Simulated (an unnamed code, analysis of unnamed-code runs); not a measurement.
# V_P-V_S in monolayer ZnPS3: energy, spin and levels, part 2 of 3

We look for the structure, spin, formation energy and gap states of neutral V_P-V_S in monolayer ZnPS3. Model: a cell of 40 host atoms with 1 P and 1 S taken out.

unnamed code; plane-wave PAW DFT, PBE; supercells relaxed in a periodic cell with vacuum, the primitive cell and the final single points with the Coulomb interaction cut along the normal.

So far. Step 4 (Band edges against the vacuum level): The band edges were searched for over the zone, on the density of this mesh. The valence top lies 6.09 eV and the conduction bottom 4.01 eV below the vacuum level: a gap of 2.08 eV.

### Step 5. Relaxing the neutral defect

Level of this step: plane-wave PAW DFT, PBE, fully periodic cell with vacuum; relaxation of a defect in a monolayer at fixed charge, a uniform background where charged (unnamed code).

Atoms start from random displacements, so no symmetry is imposed. The relaxation runs in a plain periodic cell, 17 Å high against 33 Å with the cut-off, with 14 Å between the perfect sheet and its image; that is cheaper, but a defect with a dipole feels the field of its images there. The electron count is odd, and the moment is held at 1 μB.

The input, q0_M1.relax/input.yaml:

```yaml
crystal:
  lattice:
    - [12.02398906, 0.00038646, 0.0]
    - [-6.01101367, 10.41364623, 0.0]
    - [0.0, 0.0, 17.0]
  atoms:
    - { symbol: Zn, position: [-0.00010217, 0.00010217, 0.5] }
    - { symbol: Zn, position: [0.33314317, 0.16685683, 0.5] }
    - { symbol: P, position: [0.16654013, 0.33349913, 0.43497429] }
    - { symbol: P, position: [0.16650087, 0.33345987, 0.56502571] }
    - { symbol: S, position: [0.00165996, 0.33350429, 0.40494535] }
    - { symbol: S, position: [0.33140131, 0.49836031, 0.40496048] }
    - { symbol: S, position: [0.16654529, 0.16861896, 0.40494535] }
    - { symbol: S, position: [0.16649571, 0.49834004, 0.59505465] }
    - { symbol: S, position: [0.00163969, 0.16859869, 0.59503952] }
    - { symbol: S, position: [0.33138104, 0.33345471, 0.59505465] }
    - { symbol: Zn, position: [-0.00010217, 0.50010217, 0.5] }
    - { symbol: Zn, position: [0.33314317, 0.66685683, 0.5] }
    - { symbol: P, position: [0.16654013, 0.83349913, 0.43497429] }
    - { symbol: P, position: [0.16650087, 0.83345987, 0.56502571] }
    - { symbol: S, position: [0.00165996, 0.83350429, 0.40494535] }
    - { symbol: S, position: [0.33140131, 0.99836031, 0.40496048] }
    - { symbol: S, position: [0.16654529, 0.66861896, 0.40494535] }
    - { symbol: S, position: [0.16649571, 0.99834004, 0.59505465] }
    - { symbol: S, position: [0.00163969, 0.66859869, 0.59503952] }
    - { symbol: S, position: [0.33138104, 0.83345471, 0.59505465] }
    - { symbol: Zn, position: [0.49989783, 0.00010217, 0.5] }
    - { symbol: Zn, position: [0.83314317, 0.16685683, 0.5] }
    - { symbol: P, position: [0.66654013, 0.33349913, 0.43497429] }
    - { symbol: S, position: [0.50165996, 0.33350429, 0.40494535] }
    - { symbol: S, position: [0.83140131, 0.49836031, 0.40496048] }
    - { symbol: S, position: [0.66654529, 0.16861896, 0.40494535] }
    - { symbol: S, position: [0.66649571, 0.49834004, 0.59505465] }
    - { symbol: S, position: [0.50163969, 0.16859869, 0.59503952] }
    - { symbol: Zn, position: [0.49989783, 0.50010217, 0.5] }
    - { symbol: Zn, position: [0.83314317, 0.66685683, 0.5] }
    - { symbol: P, position: [0.66654013, 0.83349913, 0.43497429] }
    - { symbol: P, position: [0.66650087, 0.83345987, 0.56502571] }
    - { symbol: S, position: [0.50165996, 0.83350429, 0.40494535] }
    - { symbol: S, position: [0.83140131, 0.99836031, 0.40496048] }
    - { symbol: S, position: [0.66654529, 0.66861896, 0.40494535] }
    - { symbol: S, position: [0.66649571, 0.99834004, 0.59505465] }
    - { symbol: S, position: [0.50163969, 0.66859869, 0.59503952] }
    - { symbol: S, position: [0.83138104, 0.83345471, 0.59505465] }
basis:
  ecutwfc: 420
  xc_grid: 2
hamiltonian:
  xc: pbe
kpoints:
  mp_grid: { grid: [1, 1, 1] }
magnetization:
  spin_polarized: true
  initial_magnetization: 1
  spin_locking: { lock_magnetization: hard }
scf:
  occupations: { method: fixed }
  max_iter: 80
output:
  forces: true
relax:
  f_tol: 0.02
  max_steps: 80
  random_displacement: { amplitude: 0.03, seed: 7435 }
```

Launch:

```console
$ dft run input.yaml --threads 4 --pin off --max-ram 9420MiB --backend cpu --events-out ev --progress --plain --runs-dir out
```

Numbers of over 12 decimals in the logs are rounded to 6 here.

What it wrote:

```text
[...]
Crystal: 38 atoms, lattice volume = 2128.670 Å³
Basis set: ecut = 420 eV, 41607 PW (Γ), exchange–correlation on 162×162×240 points (8 copies of the dense FFT grid, shifted against one another)
Bands: 173, of which v1, the nominal top of the filled ones, is band 135 counted from 1 (134 counted from 0)
Symmetry: 1 space group operations
k-points: 1
[...]
Starting moments: Σ|m| = 1 μB on 38 of 38 sites
[...]
SCF iter   1: F=—  HF=-52606.710050 eV  |F-HF|=—  |Δ(HF+E_count)|=         —  Δρ=1.43e-2 (↑1.43e-2 ↓1.36e-2)  dr2=2.63e1  dr2_m=8.75e-2  M=1.000 μB ∫|m|=1.026 μB  β_m=0.30  ethr=3.10e-3  ⟨swp⟩=6.0  Hψ=1312  notcnv=0  defer=72
[...]
spin=Collinear: Resta preconditioning applied to the charge; magnetization (m = ρ↑ − ρ↓) channel mixes plain (no charge-response kernel on spin).
SCF iter   2: F=—  HF=-52601.461254 eV  |F-HF|=—  |Δ(HF+E_count)|=    5.25e0  Δρ=9.42e-3 (↑8.87e-3 ↓9.42e-3)  dr2=6.43e0  dr2_m=7.71e-2  M=1.000 μB ∫|m|=1.053 μB  β_m=0.41  ethr=3.10e-3  ⟨swp⟩=3.0  Hψ=597  notcnv=0  defer=73
[...]
SCF iter  16: F=-52600.017907 eV  HF=-52600.017907 eV  |F-HF|=3.24e-8  |Δ(HF+E_count)|=   4.79e-7  Δρ=2.64e-6 (↑1.78e-6 ↓2.64e-6)  dr2=2.07e-7  dr2_m=7.24e-8  M=1.000 μB ∫|m|=1.933 μB  ethr=6.65e-10  ⟨swp⟩=3.0  Hψ=844  notcnv=0
SCF 1 converged in 16 iterations: F = -52600.017907 eV  dr2 = 2.07e-7
[...]
relax step   1: F+E_penalty+E_count = -52600.01790684 eV  Δ(F+E_penalty+E_count) = +0.000e0 eV  max|allowed force component| = 1.327e0 eV/Å  Δτ_max = 0.0000 Å  (16 SCF iters, dr2 threshold 1.00e-5 eV, accepted)
[...]
relax step   2: F+E_penalty+E_count = -52601.18433373 eV  Δ(F+E_penalty+E_count) = -1.166e0 eV  max|allowed force component| = 8.143e-1 eV/Å  Δτ_max = 0.1945 Å  (10 SCF iters, dr2 threshold 1.00e-4 eV, accepted)
relax step   3: F+E_penalty+E_count = -52601.79995073 eV  Δ(F+E_penalty+E_count) = -6.156e-1 eV  max|allowed force component| = 1.178e0 eV/Å  Δτ_max = 0.1956 Å  (11 SCF iters, dr2 threshold 4.14e-5 eV, accepted)
relax step   4: F+E_penalty+E_count = -52602.29156064 eV  Δ(F+E_penalty+E_count) = -4.916e-1 eV  max|allowed force component| = 1.206e0 eV/Å  Δτ_max = 0.1976 Å  (9 SCF iters, dr2 threshold 1.00e-4 eV, accepted)
relax step   5: F+E_penalty+E_count = -52602.58111811 eV  Δ(F+E_penalty+E_count) = -2.896e-1 eV  max|allowed force component| = 6.484e-1 eV/Å  Δτ_max = 0.1933 Å  (9 SCF iters, dr2 threshold 1.00e-4 eV, accepted)
relax step   6: F+E_penalty+E_count = -52602.78630365 eV  Δ(F+E_penalty+E_count) = -2.052e-1 eV  max|allowed force component| = 3.395e-1 eV/Å  Δτ_max = 0.2000 Å  (8 SCF iters, dr2 threshold 1.00e-4 eV, accepted)
relax step   7: F+E_penalty+E_count = -52602.77913067 eV  Δ(F+E_penalty+E_count) = +7.173e-3 eV  max|allowed force component| = 5.201e-1 eV/Å  Δτ_max = 0.1535 Å  (9 SCF iters, dr2 threshold 3.16e-5 eV, rejected (line search))
relax step   8: F+E_penalty+E_count = -52602.84379971 eV  Δ(F+E_penalty+E_count) = -5.750e-2 eV  max|allowed force component| = 1.418e-1 eV/Å  Δτ_max = 0.0747 Å  (11 SCF iters, accepted)
relax step   9: F+E_penalty+E_count = -52602.85112992 eV  Δ(F+E_penalty+E_count) = -7.330e-3 eV  max|allowed force component| = 1.527e-1 eV/Å  Δτ_max = 0.1000 Å  (10 SCF iters, dr2 threshold 3.51e-6 eV, accepted)
relax step  10: F+E_penalty+E_count = -52602.86748910 eV  Δ(F+E_penalty+E_count) = -1.636e-2 eV  max|allowed force component| = 5.082e-2 eV/Å  Δτ_max = 0.0320 Å  (8 SCF iters, dr2 threshold 4.07e-6 eV, accepted)
relax step  11: F+E_penalty+E_count = -52602.88077126 eV  Δ(F+E_penalty+E_count) = -1.328e-2 eV  max|allowed force component| = 8.133e-2 eV/Å  Δτ_max = 0.0952 Å  (11 SCF iters, accepted)
relax step  12: F+E_penalty+E_count = -52602.88853533 eV  Δ(F+E_penalty+E_count) = -7.764e-3 eV  max|allowed force component| = 1.427e-1 eV/Å  Δτ_max = 0.1419 Å  (10 SCF iters, dr2 threshold 7.33e-7 eV, accepted)
relax step  13: F+E_penalty+E_count = -52602.89612848 eV  Δ(F+E_penalty+E_count) = -7.593e-3 eV  max|allowed force component| = 8.727e-2 eV/Å  Δτ_max = 0.0164 Å  (7 SCF iters, dr2 threshold 2.04e-5 eV, accepted)
relax step  14: F+E_penalty+E_count = -52602.90311011 eV  Δ(F+E_penalty+E_count) = -6.982e-3 eV  max|allowed force component| = 1.782e-1 eV/Å  Δτ_max = 0.1603 Å  (10 SCF iters, dr2 threshold 2.85e-6 eV, accepted)
relax step  15: F+E_penalty+E_count = -52602.91516737 eV  Δ(F+E_penalty+E_count) = -1.206e-2 eV  max|allowed force component| = 1.022e-1 eV/Å  Δτ_max = 0.0854 Å  (8 SCF iters, dr2 threshold 1.19e-5 eV, accepted)
relax step  16: F+E_penalty+E_count = -52602.92224240 eV  Δ(F+E_penalty+E_count) = -7.075e-3 eV  max|allowed force component| = 8.720e-2 eV/Å  Δτ_max = 0.0530 Å  (8 SCF iters, dr2 threshold 3.44e-6 eV, accepted)
relax step  17: F+E_penalty+E_count = -52602.92808656 eV  Δ(F+E_penalty+E_count) = -5.844e-3 eV  max|allowed force component| = 7.471e-2 eV/Å  Δτ_max = 0.0372 Å  (9 SCF iters, dr2 threshold 2.50e-6 eV, accepted)
relax step  18: F+E_penalty+E_count = -52602.93063983 eV  Δ(F+E_penalty+E_count) = -2.553e-3 eV  max|allowed force component| = 6.792e-2 eV/Å  Δτ_max = 0.0850 Å  (8 SCF iters, dr2 threshold 4.06e-6 eV, accepted)
relax step  19: F+E_penalty+E_count = -52602.93217488 eV  Δ(F+E_penalty+E_count) = -1.535e-3 eV  max|allowed force component| = 5.354e-2 eV/Å  Δτ_max = 0.0473 Å  (7 SCF iters, dr2 threshold 3.39e-6 eV, accepted)
relax step  20: F+E_penalty+E_count = -52602.93365938 eV  Δ(F+E_penalty+E_count) = -1.484e-3 eV  max|allowed force component| = 3.344e-2 eV/Å  Δτ_max = 0.0248 Å  (8 SCF iters, dr2 threshold 1.78e-6 eV, accepted)
relax step  21: F+E_penalty+E_count = -52602.93439257 eV  Δ(F+E_penalty+E_count) = -7.332e-4 eV  max|allowed force component| = 2.900e-2 eV/Å  Δτ_max = 0.0301 Å  (9 SCF iters, dr2 threshold 4.36e-7 eV, accepted)
[...]
relax step  22: F+E_penalty+E_count = -52602.93479659 eV  Δ(F+E_penalty+E_count) = -4.040e-4 eV  max|allowed force component| = 1.440e-2 eV/Å  Δτ_max = 0.0076 Å  (8 SCF iters, accepted)
SCF converged after 8 iterations
Stability checked in part: among states of this total moment the steps that led to this state did not find it unstable. No probe was made; neither looks for a lower state of another moment (fixed_total_moment; see scf.lower_state_search)
Magnetization: 1.0000 μB (135.0000 up, 134.0000 down)
Absolute magnetization: 1.1433 μB (∫|ρ↑−ρ↓|, with the PAW one-centre terms)
[...]
Per-site moments (μB) at R_I (Å): [(-0.000124331, 1.053598), (0.000305829, 0.988178), (3.4973959283889505e-5, 0.838750), [... 35 left out ...]
Free energy (F): -52602.934797 eV
[...]
Internal energy: -52602.934797 eV  (E = F + TS)
E sigma→0 (E₀):  -52602.934797 eV
Fermi energy:    -1.845578 (↑ -1.845578, ↓ -2.169662) eV
[...]
--- Forces (eV/Å), atoms counted from 1 ---
  atom   1  Zn    -0.00412872    -0.00143077     0.00345659
  atom   2  Zn    -0.00917496    -0.00069104     0.00357060
  atom   3  P      0.00463922     0.00039350     0.00401717
  atom   4  P     -0.00717382     0.00193222    -0.00165808
  atom   5  S     -0.00379536     0.00330881    -0.00199801
  atom   6  S      0.00041888    -0.00273596    -0.00242384
  atom   7  S     -0.00020864     0.00969034     0.00024010
  atom   8  S     -0.00263047     0.00337738    -0.00430600
  atom   9  S     -0.00200916     0.00313404    -0.00335877
  atom  10  S     -0.00072611     0.00288916     0.00287710
  atom  11  Zn    -0.00120189     0.00325740    -0.00309527
  atom  12  Zn    -0.00439422     0.00143433     0.00276025
  atom  13  P     -0.00417006     0.00713094    -0.00254378
  atom  14  P     -0.01046653     0.00229557     0.00265024
  atom  15  S      0.00455867    -0.00117962    -0.00069281
  atom  16  S      0.00322630    -0.00754771    -0.00366460
  atom  17  S      0.00938638    -0.01033476     0.00006959
  atom  18  S      0.00445268    -0.00767972     0.00305846
  atom  19  S      0.00600993     0.00041703     0.00097574
  atom  20  S      0.01007139    -0.00504515    -0.00143512
  atom  21  Zn    -0.00256555     0.00582385     0.00374412
  atom  22  Zn    -0.00209460    -0.00372606     0.00160244
  atom  23  P      0.00029792     0.00093564     0.01439785
  atom  24  S      0.00128873     0.00073219    -0.00237207
[...]
atom  31  P     -0.00447841    -0.00898945    -0.00369619
  atom  32  P     -0.01303158    -0.00548810     0.00180014
  atom  33  S     -0.00184863    -0.00261199    -0.00469061
  atom  34  S      0.00217995     0.00675443    -0.00171230
  atom  35  S     -0.00015072     0.00367408    -0.00420853
  atom  36  S      0.00388702    -0.00370410     0.00344160
  atom  37  S      0.00110869     0.00727102     0.00405865
  atom  38  S      0.01083356    -0.00198419     0.00038587
  max |Σ_I F_I| component: 3.75e-6 eV/Å
--- Relaxed structure (22 steps of the walk, 21 accepted, 0 SCFs on fresh bases) ---
  F+E_penalty+E_count = -52602.93479659 eV   max|allowed force component| = 1.440e-2 eV/Å
  atoms:
    - { symbol: Zn, position: [-0.002035, -0.002747, 0.502648] }
    - { symbol: Zn, position: [0.333964, 0.155313, 0.488351] }
    - { symbol: P, position: [0.169741, 0.333434, 0.425330] }
    - { symbol: P, position: [0.148473, 0.333325, 0.555751] }
    - { symbol: S, position: [0.010202, 0.333503, 0.377062] }
    - { symbol: S, position: [0.333118, 0.500400, 0.399829] }
    - { symbol: S, position: [0.166128, 0.166485, 0.399643] }
    - { symbol: S, position: [0.133163, 0.495880, 0.576218] }
    - { symbol: S, position: [-0.029397, 0.170786, 0.576110] }
    - { symbol: S, position: [0.298052, 0.333313, 0.604448] }
    - { symbol: Zn, position: [0.013852, 0.494085, 0.463765] }
    - { symbol: Zn, position: [0.334130, 0.669661, 0.502702] }
    - { symbol: P, position: [0.163408, 0.835936, 0.434878] }
    - { symbol: P, position: [0.174004, 0.845474, 0.566472] }
    - { symbol: S, position: [-0.012665, 0.819880, 0.414776] }
    - { symbol: S, position: [0.318646, 0.994802, 0.393353] }
    - { symbol: S, position: [0.174966, 0.678793, 0.398511] }
    - { symbol: S, position: [0.183293, 1.019986, 0.588787] }
    - { symbol: S, position: [0.019811, 0.692462, 0.614150] }
    - { symbol: S, position: [0.340177, 0.845395, 0.594982] }
    - { symbol: Zn, position: [0.528591, 0.008106, 0.519768] }
    - { symbol: Zn, position: [0.853275, 0.172849, 0.463570] }
    - { symbol: P, position: [0.646204, 0.333432, 0.499431] }
    - { symbol: S, position: [0.507424, 0.333542, 0.422193] }
    - { symbol: S, position: [0.820836, 0.481821, 0.435346] }
    - { symbol: S, position: [0.672480, 0.185087, 0.435268] }
    - { symbol: S, position: [0.671426, 0.475040, 0.585559] }
    - { symbol: S, position: [0.529783, 0.191799, 0.585472] }
    - { symbol: Zn, position: [0.512315, 0.511711, 0.488643] }
    - { symbol: Zn, position: [0.853861, 0.658792, 0.519898] }
    - { symbol: P, position: [0.661142, 0.831093, 0.434947] }
    - { symbol: P, position: [0.662206, 0.821716, 0.566542] }
    - { symbol: S, position: [0.501102, 0.847095, 0.414803] }
    - { symbol: S, position: [0.829808, 0.988139, 0.398459] }
    - { symbol: S, position: [0.657501, 0.672145, 0.393548] }
    - { symbol: S, position: [0.661006, 0.974808, 0.614089] }
    - { symbol: S, position: [0.496962, 0.647232, 0.588903] }
    - { symbol: S, position: [0.828416, 0.821765, 0.595065] }
```

Elapsed: 7.6 min, on 4 threads of Arm Neoverse V1, shared host; peak memory 2.4 GiB; 30 min of CPU time.

In the next tables energies count from the displaced start, and moves from the positions in the input.

Relaxation path:

```tsv
step	energy less that of the first step (eV)	largest force component (eV/Å)
1	0.0000	1.3265
2	-1.1664	0.8143
3	-1.7820	1.1780
4	-2.2737	1.2057
5	-2.5632	0.6484
6	-2.7684	0.3395
7	-2.7612	0.5201
8	-2.8259	0.1418
9	-2.8332	0.1527
10	-2.8496	0.0508
11	-2.8629	0.0813
12	-2.8706	0.1427
13	-2.8782	0.0873
14	-2.8852	0.1782
15	-2.8973	0.1022
16	-2.9043	0.0872
17	-2.9102	0.0747
18	-2.9127	0.0679
19	-2.9143	0.0535
20	-2.9158	0.0334
21	-2.9165	0.0290
22	-2.9169	0.0144
```

Relaxation step 7 was tried and not accepted.

The atoms that moved most (Å, from the sites as typed, ahead of the random displacement):

```tsv
atom	dx	dy	dz	length
P23	-0.245	-0.001	1.096	1.123
Zn22	0.205	0.062	-0.619	0.655
Zn11	0.203	-0.063	-0.616	0.651
S25	-0.028	-0.172	0.517	0.546
S26	-0.028	0.171	0.516	0.544
S9	-0.387	0.023	-0.322	0.504
S8	-0.387	-0.026	-0.320	0.503
S5	0.102	0.000	-0.474	0.485
```

The relaxed structure:

```xyz
38
Lattice="12.0240 0.0004 0.0000 -6.0110 10.4136 0.0000 0.0000 0.0000 17.0000" Properties=species:S:1:pos:R:3
Zn   -0.0080   -0.0286    8.5450
Zn    3.0820    1.6175    8.3020
P     0.0367    3.4723    7.2306
P    -0.2184    3.4712    9.4478
S    -1.8820    3.4730    6.4100
S     0.9975    5.2111    6.7971
S     0.9968    1.7338    6.7939
S    -1.3796    5.1640    9.7957
S    -1.3801    1.7785    9.7939
S     1.5802    3.4711   10.2756
Zn   -2.8034    5.1452    7.8840
Zn   -0.0078    6.9737    8.5459
P    -3.0600    8.7052    7.3929
P    -2.9899    8.8045    9.6300
S    -5.0806    8.5379    7.0512
S    -2.1484   10.3596    6.6870
S    -1.9764    7.0688    6.7747
S    -3.9272   10.6218   10.0094
S    -3.9242    7.2111   10.4406
S    -0.9914    8.8038   10.1147
Zn    6.3070    0.0846    8.8361
Zn    9.2208    1.8003    7.8807
P     5.7657    3.4725    8.4903
S     4.0963    3.4736    7.1773
S     6.9735    5.0178    7.4009
S     6.9733    1.9277    7.3996
S     5.2177    4.9472    9.9545
S     5.2172    1.9975    9.9530
Zn    3.0842    5.3290    8.3069
Zn    6.3068    6.8608    8.8383
P     2.9539    8.6550    7.3941
P     3.0230    8.5573    9.6312
S     0.9333    8.8215    7.0516
S     4.0379   10.2905    6.7738
S     3.8655    6.9997    6.6903
S     2.0883   10.1516   10.4395
S     2.0849    6.7402   10.0113
S     5.0212    8.5579   10.1161
```

Neighbours of the ideal centre at the end:

```tsv
atom	distance (Å)
P23	1.844
S27	2.313
S28	2.315
S25	2.905
S26	2.907
Zn11	3.412
Zn22	3.415
Zn30	3.605
Zn21	3.608
```

Among the atoms that came to bonding distance: S27–P23 2.15 Å (from 3.37); S28–P23 2.15 Å (from 3.37).

With the common shift of the atoms taken out, the largest displacement is 1.12 Å, and the sheet with its defect is 0.80 Å thicker than the perfect one.

(Part 2 of 3 ends here.)

[Logs are printed without paths, hosts, clocks, repeated set-up lines and the standing remarks that a program may print on its own settings, such as how far it seeks lower states.]

[Hosts, paths, dates, database ids (printed as entryN), source tags and the programs' standing remarks are cut or masked in the printed files.]

[Maps of the electrostatic potential energy from the unnamed code leave out the sawtooth potential of an applied field or a dipole correction, so their vacuum need not be flat.]
